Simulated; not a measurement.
**CdS: the band gap under zero-point and thermal motion**

Wanted: the zero-point renormalisation and temperature dependence of the gap of CdS. The cell was relaxed beforehand at this level; its volume lies 3.9 % under that of the starting entry.

Calculated with an electronic-structure code; DFT LDA, scalar-relativistic, plane waves, PAW; PAW set soft_1.

## (1) Set-up

The structure is cubic, space group F-43m (No. 216). Conventional cell: a = 5.757 Å, b = 5.757 Å, c = 5.757 Å, α = 90.00°, β = 90.00°, γ = 90.00°. Cd has 4 S at 2.49 Å nearest. Nearest to S lie 4 Cd at 2.49 Å. Farther neighbours and most contacts between anions are not listed.

## (2) Tight relaxation

The runs that follow take small differences, which need a base closer to rest than an ordinary relaxation gives.

input.yaml

```yaml
crystal:
  lattice:
    - [0.0, 2.8784341537, 2.8784341537]
    - [2.8784341537, 0.0, 2.8784341537]
    - [2.8784341537, 2.8784341537, 0.0]
  atoms:
    - { symbol: Cd, position: [0.0, 0.0, 0.0] }
    - { symbol: S, position: [0.75, 0.75, 0.75] }
kpoints:
  mp_grid: { grid: [8, 8, 8] }
hamiltonian:
  xc: lda
  pseudopotentials: { kind: paw, paw: { folder: soft_1 }, xc_functional: pbe }
scf:
  occupations: { method: fixed }
output:
  forces: true
  stress: true
  eigenvalues: true
relax:
  adjacent_minimum: "off"
  f_tol: 0.001
  max_steps: 60
  cell: { stress_tol: 0.01 }
```

On the command line:

```bash
$ dft run input.yaml --threads 4 --pin off --max-ram 10240MiB --backend cpu --events-out ev --progress --plain --runs-dir out
```

Numbers of over 12 decimals in the logs are rounded to 6 here.

What it wrote:

```text
Engine: dft, aarch64-unknown-linux-gnu
Pseudopotentials: kind: paw
Pseudopotential: Cd, paw, valence charge 20, recommended cutoff 420 eV (normal), soft_1/Cd.paw
Pseudopotential: S, paw, valence charge 6, recommended cutoff 420 eV (normal), soft_1/S.paw
Functional definition: SPW92
  exchange = slater_x
  correlation = pw_c
Crystal: 2 atoms, lattice volume = 47.698 Å³
Basis set: ecut = 420 eV, 941 PW (Γ)
Bands: 17, of which v1, the nominal top of the filled ones, is band 13 counted from 1 (12 counted from 0)
Symmetry: 24 space group operations
Space group: F-43m (ITA 216), of the structure as read, at distance tolerance 3.6e-5 Å
k-points: 29 of 512 (time reversal used)
Non-local potential: Cd, projectors of the file, l = 0: 3, l = 1: 2, l = 2: 2, l = 3: 1
Non-local potential: S, projectors of the file, l = 0: 2, l = 1: 2, l = 2: 1
PAW form: soft (Blöchl's): semilocal exchange-correlation on the pseudo side does not see the compensation charge
PAW frozen core: Cd, regenerated for the run's functional, and the local potential with it (the file was generated under x = pbe(κ = 0.804, μ = 0.219515), c = pbe(β = 0.066725))
PAW frozen core: S, regenerated for the run's functional, and the local potential with it (the file was generated under x = pbe(κ = 0.804, μ = 0.219515), c = pbe(β = 0.066725))
PAW one-centre angular grid: Cd, 590 points (default); XC on 64 Gauss nodes
PAW one-centre angular grid: S, 110 points (default); XC on 64 Gauss nodes
Initial density: superposition of atomic densities (chi_scale 0.1, normalization cell, long waves kept (reshape's long-wave potential 0.00 eV rms))
Initial wavefunctions: pseudopotential atomic-orbital guess
Functional: x = slater, c = lda
SCF iter   1: F=—  HF=-8988.768244 eV  |F-HF|=—  |Δ(HF+E_count)|=         —  Δρ=2.34e-2  dr2=2.23e-1  ethr=3.10e-3  ⟨swp⟩=5.2  Hψ=2215  notcnv=0  defer=54
preconditioner: auto → none  [insulator: Δε(μ)=1.187 eV  Ē_g=12.578 eV  n_scr=14 (ndim 8)  ℏωp=22.8 eV  f_vac=0.051  ε∞_Penn≈4.3]
SCF iter   2: F=—  HF=-8988.706176 eV  |F-HF|=—  |Δ(HF+E_count)|=   6.21e-2  Δρ=1.05e-2  dr2=2.62e-2  ethr=8.58e-4  ⟨swp⟩=2.9  Hψ=1040  notcnv=0  defer=54
SCF iter   3: F=—  HF=-8988.702216 eV  |F-HF|=—  |Δ(HF+E_count)|=   3.96e-3  Δρ=3.89e-3  dr2=3.64e-3  ethr=1.01e-4  ⟨swp⟩=3.0  Hψ=897  notcnv=0  defer=55
SCF iter   4: F=—  HF=-8988.701827 eV  |F-HF|=—  |Δ(HF+E_count)|=   3.89e-4  Δρ=5.91e-4  dr2=1.73e-4  ethr=1.40e-5  ⟨swp⟩=2.6  Hψ=797  notcnv=0  defer=55
SCF iter   5: F=—  HF=-8988.701770 eV  |F-HF|=—  |Δ(HF+E_count)|=   5.69e-5  Δρ=1.75e-4  dr2=7.55e-6  ethr=6.66e-7  ⟨swp⟩=2.6  Hψ=807  notcnv=0  defer=56
SCF iter   6: F=—  HF=-8988.701796 eV  |F-HF|=—  |Δ(HF+E_count)|=   2.62e-5  Δρ=2.56e-5  dr2=1.29e-7  ethr=2.90e-8  ⟨swp⟩=2.6  Hψ=915  notcnv=0
SCF iter   7: F=-8988.701796 eV  HF=-8988.701796 eV  |F-HF|=1.95e-10  |Δ(HF+E_count)|=   3.05e-8  Δρ=2.33e-6  dr2=1.06e-9  ethr=3.85e-10  ⟨swp⟩=6.8  Hψ=2318  notcnv=0
SCF 1 converged in 7 iterations: F = -8988.701796 eV  dr2 = 1.06e-9
  greatest PAW one-centre occupation: 1.001 electrons in one spin orbital (limit 2), on the Cd atom at site 0 (counted from 0), in its partial waves of l = 0
relax step   1: F+E_penalty+E_count = -8988.70179638 eV  Δ(F+E_penalty+E_count) = +0.000e0 eV  max|allowed force component| = 1.897e-16 eV/Å  Δτ_max = 0.0000 Å  P = +0.002 GPa  Ω = 47.698 Å³  (7 SCF iters, dr2 threshold 1.00e-7 eV, accepted)
Initial density: handed on by an earlier stage of this run
Initial wavefunctions: pseudopotential atomic-orbital guess (no wavefunctions were taken with the density)
iter 1 solved again at ethr=1.99e-7 eV; its pass at ethr=3.10e-3 eV (dr2=5.18e-5 eV) is discarded
SCF iter   1: F=—  HF=-8988.701803 eV  |F-HF|=—  |Δ(HF+E_count)|=         —  Δρ=2.65e-6  dr2=2.59e-9  ethr=1.99e-7  ⟨swp⟩=3.9  Hψ=3662  notcnv=0  defer=55
eigensolver tolerance schedule: the retry pair's looser diagonalisation over-reported the residual by 19962.66 of it (diagonalisation noise at an unbounded share of the residual, at the tolerance the schedule requests for it); recorded, not acted on — ethr = c·dr2/N_el stays at c = 1.0e-1
preconditioner: auto → none  [insulator: Δε(μ)=0.947 eV  Ē_g=12.377 eV  n_scr=14 (ndim 8)  ℏωp=22.8 eV  f_vac=0.111  ε∞_Penn≈4.4]
SCF iter   2: F=—  HF=-8988.701796 eV  |F-HF|=—  |Δ(HF+E_count)|=   6.97e-6  Δρ=3.05e-6  dr2=4.04e-9  ethr=9.98e-12  ⟨swp⟩=3.8  Hψ=1218  notcnv=0  defer=49
SCF iter   3: F=—  HF=-8988.701796 eV  |F-HF|=—  |Δ(HF+E_count)|=   1.06e-9  Δρ=1.04e-6  dr2=2.80e-10  ethr=9.98e-12  ⟨swp⟩=2.0  Hψ=725  notcnv=0  defer=49
SCF iter   4: F=—  HF=-8988.701796 eV  |F-HF|=—  |Δ(HF+E_count)|=  1.36e-10  Δρ=8.17e-7  dr2=3.32e-10  ethr=1.08e-12  ⟨swp⟩=2.7  Hψ=849  notcnv=0  defer=49
SCF iter   5: F=—  HF=-8988.701796 eV  |F-HF|=—  |Δ(HF+E_count)|=  8.91e-11  Δρ=3.38e-7  dr2=6.28e-11  ethr=1.08e-12  ⟨swp⟩=2.4  Hψ=701  notcnv=0  defer=49
SCF iter   6: F=—  HF=-8988.701796 eV  |F-HF|=—  |Δ(HF+E_count)|=  2.00e-11  Δρ=1.59e-7  dr2=1.33e-11  ethr=2.41e-13 (applied; sched 1.00e-12)  ⟨swp⟩=2.0  Hψ=726  notcnv=0  defer=49
SCF iter   7: F=-8988.701796 eV  HF=-8988.701796 eV  |F-HF|=1.82e-12  |Δ(HF+E_count)|=  5.46e-12  Δρ=1.50e-8  dr2=1.11e-13  ethr=1.00e-12  ⟨swp⟩=7.8  Hψ=3027  notcnv=0
SCF 2 converged in 7 iterations: F = -8988.701796 eV  dr2 = 1.11e-13
relax step   2: F+E_penalty+E_count = -8988.70179638 eV  Δ(F+E_penalty+E_count) = -2.328e-10 eV  max|allowed force component| = 1.712e-16 eV/Å  Δτ_max = 0.0000 Å  P = +0.002 GPa  Ω = 47.698 Å³  stress off target by 2.18e-3 GPa  SCF on the basis re-selected at this cell (its energy is not comparable with the rows above)  (7 SCF iters)
basis re-selected at this cell: Δ(F+E_penalty+E_count) = -2.328e-10 eV, ΔP = +0.000 GPa vs the last step (what re-selecting the basis moved, of the pressure what is left beyond the Pulay correction that the steps carried, after the strain that the cell walked since its last selection, with what the two solves' SCF thresholds leave and, on support functions, any second-order correction that the steps lacked; it is no  [...]
SCF converged after 7 iterations
Free energy (F): -8988.701796 eV
Harris-Foulkes:  -8988.701796 eV  (|F-HF|=1.82e-12)
Internal energy: -8988.701796 eV  (E = F + TS)
E sigma→0 (E₀):  -8988.701796 eV
Fermi energy:    7.200048 eV
--- Per-component energies (eV) ---
  E_band       = -501.852121
  E_kinetic    = 547.541011
  E_local      = -3985.791753  (includes V_loc(G=0)·N_el)
  E_nonlocal   = 162.642420
  E_hartree    = 1810.535071
  E_xc         = -244.239261
  E_vxc        = -279.547087  (∫ρ·V_xc dr)
  E_paw        = -4539.556038  (= ΣΔE_a)
  E_vpaw       = -567.767136  (= ΣTr[D̂ρ^β])
  E_aug_tail   = 0.000305  (compensation charges beyond the density's cutoff)
  E_ewald      = -2740.753319
  E_core_change = 0.919767  (= ΣΔE_core)
  E_smearing   = -0.000000  (= −TS)
  E_closure    = -0.000000  (closes the sum)
  Σ components = -8988.701796   (vs F -8988.701796, Δ=0.00e0)
--- Forces (eV/Å), atoms counted from 1 ---
  atom   1  Cd    -0.00000000    -0.00000000     0.00000000
  atom   2  S      0.00000000    -0.00000000     0.00000000
  max |Σ_I F_I| component: 1.39e-16 eV/Å
--- Stress (GPa, compression-positive) ---
        0.002184      -0.000000      -0.000000
        0.000000       0.002184       0.000000
        0.000000       0.000000       0.002184
  P = ⅓ Tr σ = 0.0022 GPa (0.022 kbar)
--- Band table (eV; the first three rows and the last of 29) ---
  k-point 0: bands = [... 9 lower, -0.1744, 7.2000, 7.2000, 7.2000, 8.1468, 13.5226, 13.5226, 13.5226]
  k-point 1: bands = [... 9 lower, -0.1759, 6.0841, 7.0649, 7.0649, 9.0414, 13.2594, 13.7333, 13.7333]
  k-point 2: bands = [... 9 lower, -0.1703, 4.5298, 6.7621, 6.7621, 9.8212, 13.2923, 14.0569, 14.0569]
  k-point 28: bands = [... 9 lower, 0.5327, 2.9970, 4.6843, 4.8158, 12.4260, 12.6233, 14.2655, 14.9824]
--- Relaxed structure (1 steps of the walk, 1 accepted, 1 SCFs on fresh bases) ---
  F+E_penalty+E_count = -8988.70179638 eV   max|allowed force component| = 1.712e-16 eV/Å   (the final SCF, on the basis selected at the relaxed cell)
  cell:  # Å, volume = 47.6979 Å³
    - [0.0, 2.8784341537, 2.8784341537]
    - [2.8784341537, 0.0, 2.8784341537]
    - [2.8784341537, 2.8784341537, 0.0]
  atoms:
    - { symbol: Cd, position: [0.0, 0.0, 0.0] }
    - { symbol: S, position: [0.75, 0.75, 0.75] }
```

The job ended after 1.6 s (4 threads of Arm Neoverse V1, shared host; peak memory 0.32 GiB; 5.6 s of CPU time).

Little changed from the start: no atom moved by 0.005 Å and no cell edge by 0.1 %.

Numbers from this step:

```
free energy                         : -8988.7018 eV
pressure                            : 0.002184 GPa
energy per atom                     : -4494.3509 eV
volume per atom                     : 23.85 Å³/atom
VBM k                               : 0, 0, 0
CBM k                               : 0, 0, 0
gap on the ground-state mesh        : 0.9467 eV
direct gap on the ground-state mesh : 0.9467 eV
```

## (3) Effective masses

The curvature is taken from levels at small steps around each extremum, in 13 directions and at two step lengths.

input.yaml, the sections that differ from step 2:

```yaml
scf:
  occupations: { method: gaussian, width: 0.01 }
  n_extra_bands: 8
output:
  eigenvalues: true
  eigenstates:
    kpoints:
      - [0.0, 0.0, 0.0]
      - [0.0, 0.003664936, 0.003664936]
      - [0.003664936, 0.0, 0.003664936]
      - [0.003664936, 0.003664936, 0.0]
      - [0.002591501, 0.002591501, 0.005183002]
      - [-0.002591501, 0.002591501, 0.0]
      - [0.002591501, 0.005183002, 0.002591501]
      - [-0.002591501, 0.0, 0.002591501]
      [... 98 more points cut here ...]
checkpoint:
  read: start.run
  write: ck
  compress: false
  write_wavefunctions: false
  write_every: 100000
# crystal, kpoints, hamiltonian: as in step 2
# relax: removed
```

What it wrote:

```text
[...]
Crystal: 2 atoms, lattice volume = 47.698 Å³
Basis set: ecut = 420 eV, 941 PW (Γ)
Bands: 21, of which v1, the nominal top of the filled ones, is band 13 counted from 1 (12 counted from 0)
Symmetry: 24 space group operations
[...]
k-points: 29 of 512 (time reversal used)
[...]
Stability of the state it starts from, as read at its close in the unpolarized treatment: not read negative (Ritz values of 1 − χ₀K, real part plus size of imaginary part, from 0.86 to 2.7, by its mixing steps under the symmetry group of the SCF that read it)
[...]
SCF iter   2: F=-8988.701796 eV  HF=-8988.701796 eV  |F-HF|=1.62e-9  |Δ(HF+E_count)|=   2.66e-8  Δρ=1.69e-6  dr2=1.66e-9  ethr=3.68e-12  ⟨swp⟩=5.3  Hψ=2036  notcnv=0
SCF 1 converged in 2 iterations: F = -8988.701796 eV  dr2 = 1.66e-9
[...]
NSCF: frozen V_eff on 106 k-points
SCF converged after 2 iterations
Free energy (F): -8988.701796 eV
[...]
Internal energy: -8988.701796 eV  (E = F + TS)
E sigma→0 (E₀):  -8988.701796 eV
Fermi energy:    7.673473 eV
[...]
--- Band table (eV; the first three rows and the last of 29) ---
  k-point 0: bands = [... 9 lower, -0.1743, 7.2000, 7.2000, 7.2000, 8.1468, 13.5226, 13.5226, 13.5226, ... 4 higher]
  k-point 1: bands = [... 9 lower, -0.1758, 6.0841, 7.0649, 7.0649, 9.0414, 13.2594, 13.7333, 13.7333, ... 4 higher]
  k-point 2: bands = [... 9 lower, -0.1702, 4.5298, 6.7621, 6.7621, 9.8212, 13.2923, 14.0569, 14.0569, ... 4 higher]
  k-point 28: bands = [... 9 lower, 0.5327, 2.9970, 4.6843, 4.8157, 12.4260, 12.6233, 14.2655, 14.9824, ... 4 higher]
```

Wall time 2.5 s (4 threads); peak memory 0.31 GiB; 8.9 s of CPU time.

This step gave:

- gap: 0.9468 eV
- gap on the ground-state mesh: 0.9468 eV
- direct gap on the ground-state mesh: 0.9468 eV
- least direct gap at the extrema: 0.9468 eV

Principal masses from central differences at 0.008 and 0.03 1/Å; none where several bands meet, where no mass tensor could be fitted or where the gap at the point is too small for a parabola. Band extrema:

| band | point | k1 | k2 | k3 | valleys in the zone | degeneracy | E - E_VBM (eV) | direct gap there (eV) | m1 (m_e) | m2 (m_e) | m3 (m_e) | DOS mass of one valley (m_e) | conductivity mass (m_e) | non-parabolicity (1/eV) |
| --- | --- | --- | --- | --- | --- | --- | --- | --- | --- | --- | --- | --- | --- | --- |
| conduction | Γ | 0 | 0 | 0 | 1 | 1 | 0.9468 | 0.9468 | 0.105 | 0.105 | 0.105 | 0.105 | 0.105 | 1 |
| valence | Γ | 0 | 0 | 0 | 1 | 3 | 0 | 0.9468 | - | - | - | - | - | - |

Cartesian directions of the cell. Directional masses, by row:

| band | point | branch from the edge | offset from the edge (eV) | m along 100 (m_e) | m along 010 (m_e) | m along 001 (m_e) | m along 110 (m_e) | m along 101 (m_e) | m along 011 (m_e) | m along 111 (m_e) |
| --- | --- | --- | --- | --- | --- | --- | --- | --- | --- | --- |
| conduction | Γ | 1 | 0 | 0.105 | 0.105 | 0.105 | 0.105 | 0.105 | 0.105 | 0.105 |
| valence | Γ | 1 | 0 | 0.708 | 0.708 | 0.708 | 3.1 | 3.1 | 3.1 | 1.46 |
| valence | Γ | 2 | 0 | 0.708 | 0.708 | 0.708 | 0.707 | 0.707 | 0.707 | 1.46 |
| valence | Γ | 3 | 0 | 0.11 | 0.11 | 0.11 | 0.0983 | 0.0983 | 0.0983 | 0.0949 |

Band alignment, in eV, zero at the valence-band maximum:

|  | energy (eV) |
| --- | --- |
| conduction Γ | 0.95 |
| valence Γ | 0.00 |
| valence Γ | 0.00 |
| valence Γ | 0.00 |

The refined gap is 0.947 eV, within a few meV of the value on the ground-state mesh. The valence top is threefold here, which spin–orbit coupling would split.

(Part 1 of 5 ends here.)

[Launcher and loader lines and one remark on files are left out of these logs.]

[Logs are printed without paths, hosts, clocks, repeated set-up lines and the standing remarks that a program may print on its own settings, such as how far it seeks lower states.]

[Hosts, paths, dates, database ids (printed as entryN), source tags and the programs' standing remarks are cut or masked in the printed files.]
